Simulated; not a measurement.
# Bilayer H-WTe2: surface electronic structure, part 2 of 3

Wanted: the bands by layer, the work function or ionisation potential, and valence spectra of bilayer H-WTe2.

DFT, PBEsol, plane-wave PAW, default files, scalar-relativistic (the session's first sound run).

So far, gap on the k-mesh (eV): step 3 (relaxing the atoms) 0.522.

### Step 4. Bands by layer (continued)

A(k,E), total over k along the path and E. Zero: valence-band maximum.

Ten even steps from '_' (0.0 eV⁻¹) to '@' (9.9 eV⁻¹), each cell a mean:
```
________......::::--::--++==::::--::::::--------------..____
..............____--##@@%%@@##--..........::--------::......
--==::........::==**++..__..==##++==::..______..__..::====--
__..--++++++++++++::__________..========------====----::..__
....----::::::::..________________..::::--------------::....
----..__......________________________________________..----
______________________......________________________________
::..______________....______....______________________..::::
....::----::::::--::::::::::::::--..______..::::::----::....
________..--==++----==##%%##++----==++++++======::__________
__..::----....::--====::::::--==**++==------::..--::......__
--::..____::--::++++==******====::--==--::::::::::==::::::--
______..----::--..::==::::::==::....__::------::::..::______
------==--::--::----..______..----::..________....----------
::::----::--::--::______________..--::::............::==--::
--==--::------..__________________..::--::............::----
::....--::--::..__________________..::::::::____________..::
==--::..--::..__......______......____::::::--------------==
::----::______....____......______......::..________..::--::
__________________....______......________..::::::--::..____
______________________......__________________....__________
____________________________________________________________
```
Columns: k along the path (Å⁻¹) from 0 to 2.78; rows upwards: E (eV) from -7.45 to 3.24.

A(k,E), top over k along the path and E. Zero: valence-band maximum.

Ten even steps from '_' (0.01 eV⁻¹) to '@' (3.23 eV⁻¹), each cell a mean:
```
______........::----::--++==::::--::::----------====--..____
::............____--##@@%%@@%%==....::....::--------::....::
==++--........::==**++..__..==##++==--::..____......--++++==
__..==********##**::__________..==++++++====++++++++==::..__
..::====------::..________________..::--==++==========--....
====..__..::..________________________________________::====
______________________......________________________________
--::..____________....______....______________________..::--
..::--====--::::----::::::::::::--..______....::::------::..
________..--++++==--++%%@@%%**==--++****++++++++::__________
__....::--....----==++--::--==++##**++====--::..--::......__
--::..____::--::++****%%@@%%**++----==--::::::::::==::::::--
______..----::--::::++::::::==--....__::--------::..--______
------++--::--::====..______..--==::..________....----==----
::::==------::--::______________..==--::..::::::::::::==--::
--==--::------..__________________..--==--::::::::::..::----
::....------::::__________________..--::::::____________..::
==--::..::::..__..::..______..::..____::::..::------------==
::::::::______..______......______......::..________..::::::
__________________....______......________..::::::::::______
______________________......__________________....__________
____________________________________________________________
```
Columns: k along the path (Å⁻¹) from 0 to 2.78; rows upwards: E (eV) from -7.45 to 3.24.

A(k,E), middle over k along the path and E. Zero: valence-band maximum.

Values in eV⁻¹, 12 rows by 16 columns, each cell a mean:
```
0.13 0.17 0.36 0.35 0.60 1.43 2.44 1.94 0.89 0.60 0.61 0.86 0.90 0.99 0.41 0.12
0.49 0.45 0.50 0.71 1.33 1.36 0.56 0.96 1.62 1.06 0.49 0.22 0.38 0.35 0.56 0.51
0.38 0.48 0.50 0.61 0.39 0.07 0.05 0.06 0.13 0.42 0.59 0.44 0.23 0.22 0.28 0.37
0.14 0.05 0.08 0.08 0.06 0.36 0.53 0.50 0.12 0.04 0.04 0.04 0.04 0.04 0.04 0.14
0.26 0.31 0.36 0.41 0.73 0.54 0.31 0.38 0.72 0.36 0.13 0.40 0.58 0.46 0.33 0.26
0.20 0.53 0.83 0.95 0.94 1.05 1.09 1.08 1.11 1.32 1.26 1.02 0.82 0.69 0.38 0.19
0.61 0.39 0.63 0.83 0.95 0.83 0.81 0.82 0.72 0.71 0.98 0.95 0.91 0.91 0.71 0.62
0.76 1.03 0.84 0.89 0.76 0.42 0.23 0.29 0.67 0.70 0.32 0.39 0.56 0.82 1.18 0.78
1.35 1.16 1.19 0.83 0.17 0.03 0.02 0.02 0.05 0.57 0.70 0.44 0.33 0.37 0.70 1.33
1.55 1.18 0.95 0.51 0.21 0.18 0.16 0.17 0.19 0.34 1.01 0.87 0.85 0.84 0.82 1.47
0.27 0.40 0.08 0.10 0.37 0.35 0.28 0.31 0.36 0.27 0.17 0.74 0.72 0.82 0.88 0.35
0.03 0.02 0.02 0.01 0.02 0.06 0.15 0.10 0.03 0.01 0.02 0.05 0.22 0.13 0.04 0.03
```
Columns: k along the path (Å⁻¹) from 0 to 2.78; rows upwards: E (eV) from -7.45 to 3.24.

Peaks of A(k,E) at the labelled points: for each region the eleven nearest the zero at most, each over 6 % of that point's highest, and the highest may be left out; weight and spread sum the levels within three half widths or 0.3 eV, so near peaks share levels. Peaks of the spectral function, the first 40 of 91 rows:

```
point  weight on  E (eV)  A (1/eV)  weight near the peak  rms spread of levels (eV)
    K      total   -4.07     8.372                     2                          0
    K      total   -3.35     8.116                     2                          0
    K      total   -2.21     8.055                     2                          0
    K      total   -0.61       4.5                     2                      0.116
    K      total   -0.39     4.503                     2                      0.116
    K      total    0.53     8.067                     2                          0
    K      total    1.27     4.145                     1                          0
    K      total    2.13     5.157                     3                      0.097
    K      total    2.33     8.508                     3                      0.097
    K        top   -4.07     2.688                 0.642                          0
    K        top   -3.35     2.862                 0.707                          0
    K        top   -2.21      2.62                  0.65                          0
    K        top   -0.61     1.915                 0.872                      0.116
    K        top   -0.39     2.002                 0.872                      0.116
    K        top    0.53      3.72                 0.925                          0
    K        top    1.27     1.469                  0.35                          0
    K        top    2.13     2.061                 1.229                      0.096
    K        top    2.33     3.536                 1.229                      0.096
    K     middle   -4.07     2.994                 0.715                          0
    K     middle   -3.35     2.391                 0.586                          0
    K     middle   -2.21     2.809                   0.7                          0
    K     middle   -0.61     0.668                 0.255                      0.114
    K     middle   -0.39     0.497                 0.255                      0.114
    K     middle    0.53     0.622                 0.149                          0
    K     middle    1.27     1.206                 0.299                          0
    K     middle    2.13     1.033                 0.541                        0.1
    K     middle    2.33     1.434                 0.541                        0.1
    Γ      total   -5.63     4.026                     1                          0
    Γ      total   -2.97     4.303                     1                          0
    Γ      total   -2.41     15.84                     4                       0.01
    Γ      total   -1.45     16.64                     5                      0.042
    Γ      total   -0.99     4.622                     1                          0
    Γ      total    0.01     4.085                     1                          0
    Γ      total    2.49     10.27                     4                      0.078
    Γ      total    2.63      11.1                     6                      0.144
    Γ      total    2.83      10.6                     6                      0.162
    Γ      total    3.03     9.549                     4                        0.1
    Γ        top   -5.63     1.648                  0.41                          0
    Γ        top   -2.97     1.342                 0.301                          0
    Γ        top   -2.41     6.782                 1.718                       0.01
```

The DOS has structure finer than the step of the table below, so its rows give means over 1 eV, whole bins alone (the curve runs from -15.5 to 3.02 eV). Peaks (eV: height): total -4.4: 6.67, -2.0: 10.4, -1.1: 8.22, 1.3: 9.28; Te 5p -5.2: 3.73, -4.4: 4.20, -3.9: 3.71, -2.0: 5.93; W 5d -3.1: 2.62, -2.0: 3.87, -1.1: 4.86, 1.3: 6.72; Te 5s -11.4: 4.92; W 6s -13.1: 0.374, -5.8: 0.428, 1.3: 0.375, 2.7: 0.384.

* holds the states left over by the projection beside any projected weight of its own. Table of DOS by E, zero at the valence-band maximum; means over each step; values in states/eV/cell:

```
E (eV)   total    Te 5p    W 5d    Te 5s     W 6s    W 6p*    Te 4d
   -14   0.120  0.00295  4.4e-4   0.0770   0.0389   8.7e-5   1.6e-6
   -13    1.12   0.0732  0.0142    0.755    0.278  0.00324   7.2e-5
   -12    3.23    0.205   0.165     2.63    0.207   0.0228   4.0e-4
   -11    3.53    0.103   0.433     2.94   0.0356   0.0175   3.7e-4
   -10  1.1e-4        0  1.8e-5   9.0e-5        0        0        0
    -9       0        0       0        0        0        0        0
    -8       0        0       0        0        0        0        0
    -7   0.129   0.0894  0.0168  0.00592   0.0161  0.00112   4.2e-5
    -6    2.62     1.76   0.422    0.104    0.305   0.0302  0.00142
    -5    3.95     2.64   0.912    0.182    0.162   0.0520  0.00177
    -4    4.74     2.95    1.30    0.259    0.144   0.0839  0.00264
    -3    4.87     2.75    1.89   0.0922   0.0439   0.0941  0.00330
    -2    6.63     3.73    2.54    0.156   0.0468    0.153  0.00327
    -1    4.84     1.88    2.70   0.0646   0.0500    0.139  0.00205
     0   0.242   0.0774   0.140   0.0123  0.00727  0.00554   7.1e-5
     1    4.72    0.991    3.32   0.0544    0.176    0.182  0.00188
     2    5.86     2.21    3.02    0.163    0.118    0.349  0.00300
```

This run's widths, added to any smearing of the DOS itself: Gaussian 0.1 eV, Lorentzian 0.2 eV plus 0.03 an eV of depth. Intensity against binding energy, zero at the valence-band maximum; values in % of the maximum within 13 eV:

```
binding energy (eV)  21.2 eV  40.8 eV  1486.7 eV  2150 eV  5414.7 eV
                 -1     1.54     1.49       1.57     1.57       1.57
                  0     6.72     6.59       6.60     6.58       6.43
                  1     95.0     95.2       87.8     87.0       81.9
                  2     94.9     88.6       97.9     97.9       98.0
                  3     66.6     62.4       68.3     68.2       68.0
                  4     48.5     43.4       55.1     55.6       58.4
                  5     38.4     33.0       45.5     46.0       49.3
                  6     19.4     15.6       25.1     25.5       28.4
                  7     2.79     2.39       3.78     3.85       4.35
                  8     1.06     1.04       1.77     1.83       2.19
                  9    0.726    0.867       1.87     1.96       2.55
                 10    0.978     1.54       4.20     4.44       6.13
                 11     7.50     13.0       37.3     39.5       55.4
                 12        -     6.72       29.9     31.9       46.8
                 13        -     1.85       10.9     11.8       17.7
                 14        -    0.561       2.73     2.94       4.35
                 15        -    0.282      0.977     1.04       1.48
```

Maxima picked by a test of local sharpness, so broad peaks and shoulders can be missing; peaks within 0.45 eV of a curve's cut are left out. Valence peaks, by row:

```
photon energy (eV)  binding energy (eV)  height (% of the maximum within 13 eV)  main shell  its share (%)
              21.2                5.153                                   39.98        W 5d          62.81
              21.2                3.853                                   51.29        W 5d          70.24
              21.2                3.053                                   67.29        W 5d          76.62
              21.2                2.053                                   97.19        W 5d          76.65
              21.2                1.053                                     100        W 5d          87.61
              40.8                11.15                                   14.25        W 5d          80.32
              40.8                5.153                                   34.17        W 5d          78.85
              40.8                3.853                                   46.28        W 5d          83.46
              40.8                3.053                                   62.95        W 5d          87.81
              40.8                2.053                                   90.96        W 5d          87.81
              40.8                1.053                                     100        W 5d          93.92
              1487                11.35                                   44.99       Te 5s          78.18
              1487                5.153                                   47.27       Te 5p          50.98
              1487                4.303                                    52.1        W 5d          46.52
              1487                3.903                                   57.43        W 5d          50.63
              1487                3.053                                   69.21        W 5d          60.61
              1487                2.053                                     100        W 5d           60.6
              1487                1.103                                   93.14        W 5d          76.03
              2150                11.35                                   47.83       Te 5s          79.65
              2150                5.153                                   47.81       Te 5p          52.01
              2150                4.303                                   52.62       Te 5p          47.34
              2150                3.903                                   57.84        W 5d          49.15
              2150                3.053                                   69.19        W 5d          59.28
              2150                2.053                                     100        W 5d          59.26
              2150                1.103                                   92.33        W 5d             75
              5415                11.35                                   68.24       Te 5s          86.48
              5415                5.153                                   51.12       Te 5p          57.28
              5415                4.303                                   55.97       Te 5p          52.41
              5415                3.903                                   60.52       Te 5p          49.61
              5415                3.053                                   69.09        W 5d          51.17
              5415                2.053                                     100        W 5d          51.08
              5415                1.103                                   87.39        W 5d          68.29
```

The planar mean, electrostatic potential oscillates, so the rows of the table below give means over windows of 1 Å about each position, cut where the curve ends. Its maxima inside the range that stand out by 2 % of the span (Å: eV): 7.9: -0.0808, 11.6: -0.191, 13.0: 2.64, 14.5: -0.191, 18.1: -0.0808. Its minima: 7.4: -3.57, 9.7: -13.7, 12.1: -3.50, 13.9: -3.50, 16.3: -13.7, 18.6: -3.57.

From the valence-band maximum. Planar mean, electrostatic potential against z; means over each step:

```
z (Å)  planar mean, electrostatic potential (eV)
    0                                       4.38
    1                                       4.38
    2                                       4.38
    3                                       4.38
    4                                       4.38
    5                                       4.36
    6                                       3.99
    7                                     -0.448
    8                                      -1.86
    9                                      -7.75
   10                                      -11.0
   11                                      -3.68
   12                                      -1.94
   13                                       1.84
   14                                      -1.94
   15                                      -3.61
   16                                      -11.0
   17                                      -7.83
   18                                      -1.88
   19                                     -0.518
   20                                       3.97
   21                                       4.36
   22                                       4.38
   23                                       4.38
   24                                       4.38
   25                                       4.38
```

Shapes are the site's partial DOS without matrix elements, which overweights lines from ligand s bands. Table of intensity, W L-beta5 by emission energy less the core level's binding energy, zero at the valence-band maximum; read off at these points:

emission energy less the core level's binding energy (eV), intensity, W L-beta5 (% of the unpolarised maximum) and a bar:
```
   -15.00        7.9 
   -14.50        8.8 
   -14.00       10.0 #
   -13.50       11.3 #
   -13.00       12.8 ##
   -12.50       14.3 ##
   -12.00       15.9 ###
   -11.50       17.3 ###
   -11.00       18.5 ###
   -10.50       19.5 ####
   -10.00       20.6 ####
    -9.50       22.0 #####
    -9.00       23.9 #####
    -8.50       26.4 ######
    -8.00       29.9 #######
    -7.50       34.3 #########
    -7.00       39.7 ##########
    -6.50       46.1 ############
    -6.00       53.5 ###############
    -5.50       61.4 #################
    -5.00       69.5 ####################
    -4.50       77.6 #######################
    -4.00       85.3 #########################
    -3.50       91.9 ###########################
    -3.00       97.0 #############################
    -2.50       99.7 ##############################
    -2.28      100.0 ##############################
    -2.00       99.4 ##############################
    -1.50       95.7 #############################
    -1.00       88.7 ##########################
    -0.50       79.2 #######################
     0.00       68.4 ####################
     0.50       57.8 ################
     1.00       48.3 #############
```

Sums over each group's atoms; left-over states aren't shared out by site. Site centres, by row:

```
       group  element  shell  occupied states  centre of occupied part (eV)  centre up to the window's top (eV)
     layer 1       Te     5s            1.818                        -10.75                               -10.3
     layer 1       Te     5p            4.066                        -3.531                              -2.361
     layer 1       Te     4d         0.003755                         -3.69                              -2.059
     layer 2        W     6s           0.6651                        -7.992                              -5.445
     layer 2        W     5d            5.259                        -3.145                              -1.202
     layer 3       Te     5s            1.818                        -10.75                              -10.26
     layer 3       Te     5p            4.064                        -3.701                              -2.542
     layer 3       Te     4d         0.003944                        -3.684                              -2.128
other layers       Te     5s            3.636                        -10.75                              -10.28
other layers       Te     5p             8.13                        -3.616                              -2.451
other layers       Te     4d         0.007699                        -3.687                              -2.094
other layers        W     6s           0.6651                        -7.992                              -5.445
other layers        W     5d            5.259                        -3.145                              -1.202
```

Shapes are the site's partial DOS without matrix elements, which overweights lines from ligand s bands. Emission peaks, by row:

```
     line  energy (eV)  height (%)
W L-beta5       -2.303         100
```

The spectra weight each projected shell by its atomic cross section (Dirac–Hartree–Slater) and angular factor, for unpolarised light with the analyser at 45° from the beam. Broadening, on top of any smearing of the DOS itself: a Gaussian of 0.1 eV and a Lorentzian of 0.2 eV plus 0.03 times the binding energy (full widths), Fermi edge at 77 K. Each atom is damped by exp[−depth/(λ cos θ)], θ = 30° from the normal, λ from the universal curve. Curves are cut 10 eV under the photon energy, above any shell that the free atom's threshold puts out of reach, or at the lower edge of the window: 11.2 eV at 21.2 eV, 15.5 eV at 40.8 eV, 15.5 eV at 1486.7 eV, 15.5 eV at 2150 eV and 15.5 eV at 5414.7 eV. A star in tables and legends marks shells that hold the states left over by the projection (1.3 % of the filled ones), a stand-in for orbitals that the files don't project on. Dipole terms alone, which is rough above 3 keV; no background, satellites or final-state effects.

Share of each shell in the spectrum's area (%), by photon energy:

```
shell  21.2 eV  40.8 eV  1486.7 eV  2150 eV  5414.7 eV
Te 5s      0.1      1.7       17.9     19.1       26.8
Te 5p     24.0     12.0       31.2     31.7       33.8
 W 6s      0.0      0.1        1.0      1.1        1.7
 W 5d     75.7     86.1       49.5     47.7       37.3
```

Cross sections used, in Mb an electron:

```
shell  21.2 eV  40.8 eV  1486.7 eV  2150 eV  5414.7 eV
Te 5s    0.034    0.053     8.4e-4   4.3e-4     7.4e-5
Te 5p      1.4     0.15     6.2e-4   3.1e-4     3.9e-5
 W 6s    0.033    0.013     2.4e-4   1.3e-4     2.6e-5
 W 5d      5.5      1.7     0.0015   6.8e-4     6.4e-5
```

Measured cost: 28 s on 2 threads of Arm Neoverse V1, shared host (SCF, states at listed k-points, fields at the nuclei and DOS, PBEsol, Te2W, 6 atoms, k-mesh 12×12×1, cutoff 420 eV).

(Part 2 of 3 ends here.)

[Logs are printed without paths, hosts, clocks, repeated set-up lines and the standing remarks that a program may print on its own settings, such as how far it seeks lower states.]

[Hosts, paths, dates, database ids (printed as entryN), source tags and the programs' standing remarks are cut or masked in the printed files.]

[Maps of the electrostatic potential energy from the program leave out the sawtooth potential of an applied field or a dipole correction, so their vacuum need not be flat; work functions include it.]
